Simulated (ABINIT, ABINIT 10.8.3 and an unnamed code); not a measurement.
## CaSe (Fm-3m): one GW calculation in two programs

Wanted: a cross-check of GW on CaSe (Fm-3m) between programs and kinds of potentials.

Calculated with ABINIT 10.8.3 and the unnamed code; LDA and many-body steps on it, plane waves.

This is a report of a sequence of runs, with most program output left out.

The database entry behind the starting cell differs from later determinations by our own check (0.1 to 0.3 % short, probably kX units), so it need not match the best structure at ambient conditions.

## (1) Set-up

It takes space group Fm-3m (No. 225, cubic). The conventional cell has a = 5.912 Å, b = 5.912 Å, c = 5.912 Å, α = 90.00°, β = 90.00°, γ = 90.00°. Ca has 6 Se at 2.96 Å nearest. Nearest to Se lie 6 Ca at 2.96 Å. Farther neighbours and most contacts between anions are not listed.

The cell and positions come from the Crystallography Open Database and are kept as given unless a step says otherwise.

## (2) Empty states on the mesh, 4×4×4 mesh, 187 bands

This step: ABINIT 10.8.3; DFT, LDA, plane waves, norm-conserving pseudopotentials.

The sums over transitions need many empty states on a uniform mesh; this step solves for them.

The input, run.abi:

```
acell 3*1.0 Angstrom
rprim 
  -0.000000000000 2.956000000000 2.956000000000
  2.956000000000 -0.000000000000 2.956000000000
  2.956000000000 2.956000000000 -0.000000000000
ntypat 2
znucl 20 34
natom 2
typat 1 2
xred 
  0.000000000000 0.000000000000 0.000000000000
  0.500000000000 0.500000000000 0.500000000000
pp_dirpath "pseudos"
pseudos "Ca.upf, Se.upf"
ecut 48
ngkpt 4 4 4
nshiftk 1
shiftk 0 0 0
kptopt 1
chksymbreak 0
iscf -2
irdden 1
istwfk *1
nband 187
nbdbuf 16
tolwfr 1e-09
nstep 60
prtvol 0
indata_prefix "in"
outdata_prefix "out"
tmpdata_prefix "tmp"
```

Run with:

```
> OMP_NUM_THREADS=1 mpirun -n 4 abinit run.abi > log
```

Numbers from this step:

```
gap                                                           : 1.874 eV
k of the valence top                                          : 0, 0, 0
k of the conduction bottom                                    : 0.5, 0.5, 0
least direct gap                                              : 2.817 eV
k points computed                                             : 8
lowest point of the top converged band, above the valence top : 106.8624 eV
```

On this mesh the gap is 1.874 eV.

The density comes from a self-consistent run that is not shown.

## (3) Screening, 4×4×4 mesh, 79 bands, screening to 141.5 eV

The RPA dielectric matrix is built and inverted for each q.

This step: RPA screening on LDA, plane waves, norm-conserving pseudopotentials.

Edit run.abi of step 2 so:

```diff
@@ -20,10 +20,11 @@
 chksymbreak 0
-iscf -2
-irdden 1
 istwfk *1
-nband 187
-nbdbuf 16
-tolwfr 1e-09
-nstep 60
-prtvol 0
+occopt 1
+irdwfk 1
+optdriver 3
+nband 79
+ecuteps 5.2
+inclvkb 2
+awtr 1
+symchi 1
 indata_prefix "in"
```

Numbers from this step:

| Item | Value |
| --- | --- |
| ε∞ with local fields, on this mesh, along the program's q direction | 6.274 |
| the same without local fields | 7.296 |
| plasma frequency | 30.12 eV |
| plane waves in the screening matrix | 181 |

Local fields lower ε∞ by 14 %. On a Γ-centred mesh this coarse the value itself is usually too large, while a short band sum pulls it down.

## (4) ABINIT, norm-conserving, Godby-Needs plasmon pole

The self-energy is evaluated for the states that the input lists, and the levels follow from it, in one-shot runs by the linearised quasiparticle equation.

This step: G0W0 on LDA, plane waves, norm-conserving pseudopotentials.

Edit run.abi of step 3 so:

```diff
@@ -23,8 +23,17 @@
 irdwfk 1
-optdriver 3
+optdriver 4
 nband 79
+gwcalctyp 0
+ecutsigx 48
+symsigma 1
+nkptgw 2
+kptgw 
+  0.0000000000 0.0000000000 0.0000000000
+  0.5000000000 0.5000000000 0.0000000000
+bdgw 
+  15 21
+  16 19
 ecuteps 5.2
-inclvkb 2
-awtr 1
-symchi 1
+irdscr 1
+ppmodel 1
 indata_prefix "in"
```

This step gave:

```yaml
g0w0_gap_on_the_points_computed: 3.238 eV
starting_gap_on_the_mesh: 1.874 eV
k_of_the_valence_top: 0, 0, 0
k_of_the_conduction_bottom: 0.5, 0.5, 0
z_at_the_valence_top: 0.802
z_at_the_conduction_bottom: 0.82
least_direct_g0w0_gap_on_the_computed_points: 4.25 eV
```

The gap on the mesh goes from 1.87 eV to 3.24 eV, a correction of +1.36 eV.

## (5) the unnamed code, norm-conserving, Godby-Needs plasmon pole

This step: unnamed code; G0W0 on LDA, plane waves, norm-conserving pseudopotentials.

Now the one-shot GW correction: screening in the RPA, then the self-energy of the levels asked for.

The input, input.yaml:

```yaml
crystal:
  lattice:
    - [0.0, 2.956, 2.956]
    - [2.956, 0.0, 2.956]
    - [2.956, 2.956, 0.0]
  atoms:
    - { symbol: Ca, position: [0.0, 0.0, 0.0] }
    - { symbol: Se, position: [0.5, 0.5, 0.5] }
kpoints:
  mp_grid: { grid: [4, 4, 4] }
hamiltonian:
  xc: lda
  pseudopotentials: { kind: nc, accuracy: stringent }
scf:
  occupations: { method: fixed }
gw:
  n_empty_bands: 62
  ecut_chi: 141.5
  qp_bands: [v2, c2]
  qp_kpoints: [[0.0, 0.0, 0.0], [0.5, 0.5, 0.0]]
  screening: { model: godby_needs }
  pair_densities: pseudo
  plasmon_pole_fit_frequency: 30.1249
basis:
  ecutwfc: 1306.15
```

Run with:

```
> dft run input.yaml --threads 4 --pin off --max-ram 7372MiB --backend cpu --events-out ev --progress --plain --runs-dir out
```

The job ended after 7.3 s (4 threads; peak memory 0.47 GiB).

Numbers from this step:

```
G0W0 gap on the points computed : 3.248 eV
starting gap on the mesh        : 1.862 eV
Z at the valence top            : 0.7992
Z at the conduction bottom      : 0.8176
k of the valence top            : 0, 0, 0
k of the conduction bottom      : 0, -0.5, -0.5
gap by the linearised equation  : 3.255 eV
```

Against G0W0 in ABINIT (4×4×4 mesh, 79 bands, screening to 141.5 eV, Godby-Needs plasmon pole), the gap moves by +0.010 eV.

## (6) the unnamed code, PAW, contour deformation

This step: G0W0 on LDA, plane waves, PAW.

input.yaml, the sections that differ from step 5:

```yaml
hamiltonian:
  xc: lda
gw:
  n_empty_bands: 62
  ecut_chi: 141.5
  qp_bands: [v2, c2]
  qp_kpoints: [[0.0, 0.0, 0.0], [0.5, 0.5, 0.0]]
  screening: { model: contour_deformation }
# crystal, kpoints, scf: as in step 5
# basis: removed
```

Run time: 2.9 s. Hardware: 4 threads; peak memory 0.31 GiB; 9.9 s of CPU time.

This step gave:

```
G0W0 gap on the points computed : 3.407 eV
starting gap on the mesh        : 1.863 eV
Z at the valence top            : 0.7696
Z at the conduction bottom      : 0.7914
k of the valence top            : 0, 0, 0
k of the conduction bottom      : 0, -0.5, -0.5
gap by the linearised equation  : 3.429 eV
```

Against G0W0 in ABINIT (4×4×4 mesh, 79 bands, screening to 141.5 eV, Godby-Needs plasmon pole), the gap moves by +0.169 eV.

## (7) the unnamed code, norm-conserving, contour deformation

This step: G0W0 on LDA, plane waves, norm-conserving pseudopotentials.

Edit input.yaml of step 6 so:

```diff
@@ -12,2 +12,3 @@
   xc: lda
+  pseudopotentials: { kind: nc, accuracy: stringent }
 scf:
@@ -20 +21,4 @@
   screening: { model: contour_deformation }
+  pair_densities: pseudo
+basis:
+  ecutwfc: 1306.15
```

The job ended after 7.4 s (4 threads; peak memory 0.47 GiB; 28 s of CPU time).

This step gave:

```yaml
g0w0_gap_on_the_points_computed: 3.266 eV
starting_gap_on_the_mesh: 1.862 eV
k_of_the_valence_top: 0, 0, 0
k_of_the_conduction_bottom: 0, -0.5, -0.5
gap_by_the_linearised_equation: 3.284 eV
```

Against G0W0 in the unnamed code (4×4×4 mesh, 75 bands, screening to 141.5 eV, contour deformation), the gap moves by −0.141 eV.

## (8) Side by side

Times are wall times on the hardware named with each run, good to a factor of about two.

```tsv
run	mesh	bands	screening cutoff (eV)	DFT gap (eV)	gap on the mesh (eV)	direct (eV)	ε∞ used	time
ABINIT, norm-conserving, Godby-Needs plasmon pole	4×4×4	79	141.5	1.874	3.238	4.250	6.27	-
unnamed code, norm-conserving, Godby-Needs plasmon pole	4×4×4	79	141.5	1.862	3.248	-	6.29	7.3 s
unnamed code, PAW, contour deformation	4×4×4	75	141.5	1.863	3.407	-	6.29	2.9 s
unnamed code, norm-conserving, contour deformation	4×4×4	79	141.5	1.862	3.266	-	6.29	7.4 s
```

## (9) Outcome

```yaml
abinit_norm_conserving_godby_needs_plasmon_pole: 3.238 eV
dft_norm_conserving_godby_needs_plasmon_pole: 3.248 eV
dft_paw_contour_deformation: 3.407 eV
dft_norm_conserving_contour_deformation: 3.266 eV
known_limits: not at the basis limit; no spin-orbit coupling; coarse k mesh
```

In words: unnamed code, norm-conserving, Godby-Needs plasmon pole lies +0.010 eV from ABINIT, norm-conserving, Godby-Needs plasmon pole; the starts differ by −0.012 eV and the shifts by +0.022 eV. The unnamed code solves the quasiparticle equation for its root while ABINIT linearises it; linearised, the unnamed code gives 3.255 eV, +0.017 eV from ABINIT. The unnamed code, PAW, contour deformation lies +0.169 eV from ABINIT, norm-conserving, Godby-Needs plasmon pole; the starts differ by −0.011 eV and the shifts by +0.180 eV. The unnamed code solves the quasiparticle equation for its root while ABINIT linearises it; linearised, the unnamed code gives 3.429 eV, +0.191 eV from ABINIT. The unnamed code, norm-conserving, contour deformation lies +0.028 eV from ABINIT, norm-conserving, Godby-Needs plasmon pole; the starts differ by −0.012 eV and the shifts by +0.040 eV. The unnamed code solves the quasiparticle equation for its root while ABINIT linearises it; linearised, the unnamed code gives 3.284 eV, +0.046 eV from ABINIT. Rows with PAW differ in potentials and in the treatment of core-valence exchange; only pairs with norm-conserving files and the same frequency model test the programs themselves. The unnamed code builds its density on the GW mesh itself and its time holds the whole chain; ABINIT read a density from a denser mesh. Bands and cutoff are finite, so the gap is not at the basis limit. The miss can reach some tenths of an eV and take either sign; the mesh is an error of its own. In the G0W0 runs levels were corrected at 2 k points alone, so a gap called «on the mesh» is the least over those, and an edge elsewhere would be missed. The 4×4×4 mesh is coarse for this cell (its supercell is 17 Å along the shortest edge). The RPA ε∞ on it, from the LDA start, is 6.29; such meshes misread the long-range screening, most where the gap is narrow. The many-body steps are scalar-relativistic: spin-orbit coupling is not in them.

[Paths, hosts, dates, memory and timing lines, banners, echoed tables and standing remarks are left out of the program output.]

[Logs are printed without paths, hosts, clocks, repeated set-up lines and the standing remarks that a program may print on its own settings, such as how far it seeks lower states.]

[Runs of the session that timed out or met a known fault of the program may be left out.]

[Hosts, paths, dates, database ids (printed as entryN), source tags and the programs' standing remarks are cut or masked in the printed files.]

[G0W0 gaps are taken among the corrected bands and points alone; a level outside them can change the order at an edge.]

[Where the unnamed code stands beside ABINIT at settings called matched, ABINIT's density can come from a denser mesh and the files from another edition; pairs whose starting gaps differed by over 0.03 eV were left out, so agreement reads better than it is.]
